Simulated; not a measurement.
# CdHSCl (model structure) sheet: optical absorption

Wanted: the polarisability per area and the absorbance of a CdHSCl (model structure) sheet. The structure is a model built here, which may or may not match a known phase.

Main program and level: unnamed code; DFT, PBE, plane-wave PAW, default files, scalar-relativistic, independent-particle optical response without local fields.

Report form: the programs' logs are mostly left out.

### 1. Set-up

The cell holds 4 atoms: 1 Cd, 1 Cl, 1 S and 1 H. Cell: a = 4.040 Å, b = 4.040 Å, c = 31.394 Å, α = 90.0°, β = 90.0°, γ = 60.0°. All O replaced by S in a single layer of CdHClO. Vacuum lies along c. The height across the vacuum is the one that the program set for its solve, not the one typed.

### 2. Relaxation

Spectra hang on bond lengths, so the cell is first brought to its minimum.

This step: DFT, PBE, plane-wave PAW, default files, scalar-relativistic, relaxation.

The input, input.yaml:

```yaml
crystal:
  lattice:
    - [4.03982764, 0.0, 0.0]
    - [2.01991382, 3.49859336, 0.0]
    - [0.0, 0.0, 19.44460935]
  atoms:
    - { symbol: Cd, position: [0.0, 0.0, 0.49783089] }
    - { symbol: Cl, position: [0.33333333, 0.33333333, 0.402361] }
    - { symbol: S, position: [0.66666667, 0.66666667, 0.54497716] }
    - { symbol: H, position: [0.66666667, 0.66666667, 0.597639] }
  periodic: [true, true, false]
kpoints:
  mp_grid: { grid: [8, 8, 1] }
scf:
  occupations: { method: fermi_dirac, width: 0.05 }
hamiltonian:
  xc: pbe
  pseudopotentials: { kind: paw }
output:
  forces: true
  stress: true
relax:
  f_tol: 0.02
  max_steps: 50
  cell: {}
```

Command:

```
$ dft run input.yaml --threads 4 --pin off --max-ram 8192MiB --backend cpu --events-out ev --progress --plain --runs-dir out
```

The job ended after 59 s (4 threads of AMD EPYC 7R43, shared host; peak memory 0.73 GiB).

With the open boundary the program solves in a cell lengthened to 31.4 Å along the normal; volumes below are of that cell.

Relaxation path:

| step | energy less that of the first step (eV) | largest force component (eV/Å) | volume (Å³) |
| --- | --- | --- | --- |
| 1 | 0.0000 | 20.4903 | 443.72 |
| 2 | -2.4208 | 6.6084 | 447.27 |
| 3 | -2.8645 | 2.9824 | 447.50 |
| 4 | -2.9706 | 0.9866 | 450.84 |
| 5 | -2.9884 | 0.2036 | 452.56 |
| 6 | -2.9906 | 0.0546 | 454.97 |
| 7 | -2.9907 | 0.0074 | 454.94 |
| 8* | -2.9914 | 0.0079 | 454.94 |

Relaxation steps marked * repeat the geometry before them on a plane-wave basis chosen anew for their cell, so energy and pressure can jump there.

Forces are held to the 6 operations that the run works with; a distortion that breaks them can't arise in this run.

| cell as run | before | after | change |
| --- | --- | --- | --- |
| a (Å) | 4.040 | 4.091 | +1.3 % |
| b (Å) | 4.040 | 4.091 | +1.3 % |

The atoms that moved most (Å, along periodic axes as changes of fractional coordinates times the final cell, across vacuum about the mean position):

| atom | dx | dy | dz | length |
| --- | --- | --- | --- | --- |
| Cd1 | 0.000 | 0.000 | -0.357 | 0.357 |
| H4 | 0.000 | 0.000 | 0.296 | 0.296 |
| Cl2 | 0.000 | 0.000 | 0.093 | 0.093 |
| S3 | 0.000 | 0.000 | -0.032 | 0.032 |

The relaxation ends with a largest force component of 0.0079 eV/Å.

### 3. Ground state and bands

The self-consistent density comes first; it also tells whether there is a gap, which decides the occupations and the need for a Drude term.

This step: DFT, PBE, plane-wave PAW, default files, scalar-relativistic, ground state.

The input, input.yaml:

```yaml
crystal:
  lattice:
    - [4.0905981301, 0.0, 0.0]
    - [2.045299065, 3.5425618973, 0.0]
    - [0.0, 0.0, 31.3942088493]
  atoms:
    - { symbol: Cd, position: [0.0, 0.0, 0.296984969] }
    - { symbol: Cl, position: [0.3333333333, 0.3333333333, 0.2521567381] }
    - { symbol: S, position: [0.6666666667, 0.6666666667, 0.3365118415] }
    - { symbol: H, position: [0.6666666667, 0.6666666667, 0.3795990557] }
  periodic: [true, true, false]
kpoints:
  mp_grid: { grid: [8, 8, 1] }
  band_path:
    path:
      - [0.0, 0.0, 0.0]
      - [0.0, -0.5, 0.0]
      - [0.33333333, -0.33333333, 0.0]
      - [0.0, 0.0, 0.0]
    npoints: 20
scf:
  occupations: { method: fermi_dirac, width: 0.05 }
  n_extra_bands: 8
hamiltonian:
  xc: pbe
  pseudopotentials: { kind: paw }
output:
  forces: true
  stress: true
  populations: true
  write_bands: true
```

The job ended after 31 s (4 threads; peak memory 0.89 GiB).

This step gave:

* free energy: -10254.1312 eV
* Fermi energy: -4.762 eV
* gap by band count: 2.802 eV
* electrons: 34
* symmetry operations: 6
* gap on the k-mesh: 2.802 eV
* gap on the path: 2.802 eV
* least direct gap on the path: 2.802 eV

There is a gap, 2.80 eV on the path, so no carriers' term is needed. The cell is left with forces up to 0.01 eV/Å after its relaxation.

Electronic bands along the path, in eV, zero at the Fermi level; v1 is the highest filled band, c1 the lowest empty one:

| point | v4 | v3 | v2 | v1 | c1 | c2 | c3 | c4 |
| --- | --- | --- | --- | --- | --- | --- | --- | --- |
| Γ | -2.48 | -2.48 | -1.45 | -1.45 | 1.35 | 3.00 | 3.09 | 3.96 |
| halfway | -2.98 | -2.87 | -2.31 | -1.53 | 2.38 | 3.24 | 4.24 | 4.63 |
| M | -3.64 | -3.26 | -2.36 | -1.57 | 2.45 | 3.69 | 4.92 | 5.59 |
| halfway | -3.68 | -3.29 | -2.52 | -1.77 | 2.82 | 3.83 | 5.33 | 5.90 |
| K | -3.71 | -3.11 | -2.96 | -1.83 | 3.13 | 3.93 | 5.60 | 5.97 |
| halfway | -3.40 | -2.77 | -2.30 | -1.71 | 2.61 | 3.36 | 4.54 | 4.87 |
| Γ | -2.48 | -2.48 | -1.45 | -1.45 | 1.35 | 3.00 | 3.09 | 3.96 |

### 4. Spectrum

With the density converged, the vertical transitions are summed over the zone.

This step: DFT, PBE, plane-wave PAW, default files, scalar-relativistic, independent-particle optical response without local fields.

input.yaml, the sections that differ from step 3:

```yaml
kpoints:
  mp_grid: { grid: [8, 8, 1] }
scf:
  occupations: { method: fixed }
output:
  optics:
    e_range: [0, 15]
    de: 0.05
    sigma: 0.05
    nscf_kmesh: { grid: [13, 13, 1] }
    bands: { spectra_wanted_up_to: 15 }
# crystal, hamiltonian: as in step 3
```

It took 2.7 min on 4 threads; peak memory 1.6 GiB; 9.1 min of CPU time.

Read-outs, printed or worked out from the files:

- static polarisability along x: 1.623 Å
- onset (0.5 % absorbance, or the direct gap if higher): 2.812 eV
- strongest absorbance peak: 5.712 eV
- peak absorbance: 16.85 %
- least direct gap on the mesh: 2.802 eV
- bands summed: 85
- spectra valid up to: 20.41 eV
- program's estimate of the k-sum error in Im epsilon: 0.12 %
- electrons in the f-sum: 15.85

The absorbance of the free sheet, E ∥ x or y has structure finer than the step of the table below, so its rows give means over 0.5 eV, whole bins alone (the curve runs from 0 to 15 eV). Peaks (eV: height): 5.70: 16.7, 6.50: 12.6, 7.10: 9.47, 7.60: 9.63, 8.90: 11.1, 10.10: 9.78, 10.90: 9.93.

Absorbance of the free sheet, E ∥ x or y against photon energy; means over each step:

| photon energy (eV) | absorbance of the free sheet, E ∥ x or y (%) |
| --- | --- |
| 2.0 | 0 |
| 2.5 | 0.00318 |
| 3.0 | 0.698 |
| 3.5 | 0.684 |
| 4.0 | 2.90 |
| 4.5 | 3.73 |
| 5.0 | 5.96 |
| 5.5 | 9.17 |
| 6.0 | 9.92 |
| 6.5 | 9.86 |
| 7.0 | 7.81 |
| 7.5 | 7.83 |
| 8.0 | 7.62 |
| 8.5 | 8.18 |
| 9.0 | 7.96 |
| 9.5 | 8.07 |
| 10.0 | 7.24 |
| 10.5 | 7.79 |
| 11.0 | 7.74 |
| 11.5 | 6.96 |
| 12.0 | 6.60 |
| 12.5 | 5.94 |
| 13.0 | 6.53 |
| 13.5 | 6.23 |
| 14.0 | 4.94 |
| 14.5 | 4.65 |

The Im polarisability per area, E ∥ x or y has structure finer than the step of the table below, so its rows give means over 0.5 eV, whole bins alone (the curve runs from 0 to 15 eV). Peaks (eV: height): 4.10: 1.79, 5.70: 5.58, 6.50: 3.51, 7.10: 2.32, 7.60: 2.21, 8.90: 2.21, 10.10: 1.69.

Table of Im polarisability per area, E ∥ x or y by photon energy; means over each step:

| photon energy (eV) | Im polarisability per area, E ∥ x or y (Å) |
| --- | --- |
| 2.0 | 0 |
| 2.5 | 0.00182 |
| 3.0 | 0.367 |
| 3.5 | 0.310 |
| 4.0 | 1.17 |
| 4.5 | 1.35 |
| 5.0 | 1.99 |
| 5.5 | 2.92 |
| 6.0 | 2.91 |
| 6.5 | 2.66 |
| 7.0 | 1.91 |
| 7.5 | 1.78 |
| 8.0 | 1.62 |
| 8.5 | 1.65 |
| 9.0 | 1.52 |
| 9.5 | 1.46 |
| 10.0 | 1.23 |
| 10.5 | 1.27 |
| 11.0 | 1.20 |
| 11.5 | 1.03 |
| 12.0 | 0.927 |
| 12.5 | 0.794 |
| 13.0 | 0.846 |
| 13.5 | 0.778 |
| 14.0 | 0.585 |
| 14.5 | 0.530 |

Re polarisability per area, E ∥ x or y against photon energy:

| photon energy (eV) | Re polarisability per area, E ∥ x or y (Å) |
| --- | --- |
| 0.0 | 1.62 |
| 0.5 | 1.63 |
| 1.0 | 1.67 |
| 1.5 | 1.73 |
| 2.0 | 1.84 |
| 2.5 | 2.05 |
| 3.0 | 2.17 |
| 3.5 | 2.37 |
| 4.0 | 3.07 |
| 4.5 | 2.76 |
| 5.0 | 2.24 |
| 5.5 | 2.82 |
| 6.0 | 0.537 |
| 6.5 | 0.251 |
| 7.0 | 0.474 |
| 7.5 | 0.425 |
| 8.0 | 2.5e-4 |
| 8.5 | 0.0822 |
| 9.0 | -0.661 |
| 9.5 | -0.243 |
| 10.0 | 0.144 |
| 10.5 | -0.443 |
| 11.0 | -0.705 |
| 11.5 | -0.654 |
| 12.0 | -0.565 |
| 12.5 | -0.419 |
| 13.0 | -0.244 |
| 13.5 | -0.676 |
| 14.0 | -0.579 |
| 14.5 | -0.441 |
| 15.0 | -0.342 |

### 5. Static response with local fields

A static field by perturbation theory: the induced potential is included, and the Born charges come with it.

This step: DFT, PBE, plane-wave PAW, default files, scalar-relativistic, static field response by perturbation theory with local fields.

Edit input.yaml of step 4 so:

```diff
@@ -18,8 +18,2 @@
   pseudopotentials: { kind: paw }
-output:
-  optics:
-    e_range: [0, 15]
-    de: 0.05
-    sigma: 0.05
-    nscf_kmesh: { grid: [13, 13, 1] }
-    bands: { spectra_wanted_up_to: 15 }
+dielectric: {}
```

The job ended after 2.6 min (4 threads; peak memory 1.6 GiB; 8.1 min of CPU time).

This step gave:

* static polarisability along x: 1.496 Å

Polarisability per area with local fields (Å):

```
1.50 0.00 0.00
0.00 1.50 0.00
0.00 0.00 0.34
```

Diagonal elements. Born, by row:

| atom | Z*xx (e) | Z*yy (e) | Z*zz (e) |
| --- | --- | --- | --- |
| Cd1 | 2.725 | 2.725 | 0.475 |
| Cl2 | -1.436 | -1.436 | -0.26 |
| S3 | -1.177 | -1.177 | -0.204 |
| H4 | -0.112 | -0.112 | -0.012 |

The principal values of the polarisability per area with local fields are 0.34, 1.50 and 1.50 Å.

### 6. Outcome

```yaml
gap_on_the_path: 2.80 eV
least_direct_gap_on_the_path: 2.80 eV
static_polarisability_along_x: 1.62 Å
onset_0p5_absorbance_or_the_direct_gap_if_higher: 2.81 eV
strongest_absorbance_peak: 5.71 eV
peak_absorbance: 16.8 %
static_polarisability_along_x_static_response_with_local_fields: 1.50 Å
```

What this shows: At this level (PBE, independent particles) the CdHSCl sheet has a static in-plane polarisability of 1.62 Å (1.50 Å with local fields) and absorbs 0.0 % of green light at normal incidence. The gap on the path is direct, 2.80 eV. In the base run the highest peak of the absorbance is 16.8 % of normally incident light, at 5.71 eV (E ∥ x, up to 15 eV). With local fields and the functional's kernel the static response is 1.50 against 1.62 for independent particles (-8 %). In the base spectrum excitons and phonon-assisted transitions are missing, and so are local fields; PBE gaps are as a rule too small, which pulls the onset down and the polarisability up. In the base run ε includes the program's bounded estimate of what the bands above those summed add. In the base run the cell is 31.4 Å high, and the in-plane polarisability is (ε − 1) times that height over 4π; a run in another cell uses its own height. Besides steps told in other documents, this task had 1 step that ran out of time; those not told in a step above aren't shown.

[Logs are printed without paths, hosts, clocks, repeated set-up lines and the standing remarks that a program may print on its own settings, such as how far it seeks lower states.]

[Hosts, paths, dates, database ids (printed as entryN), source tags and the programs' standing remarks are cut or masked in the printed files.]
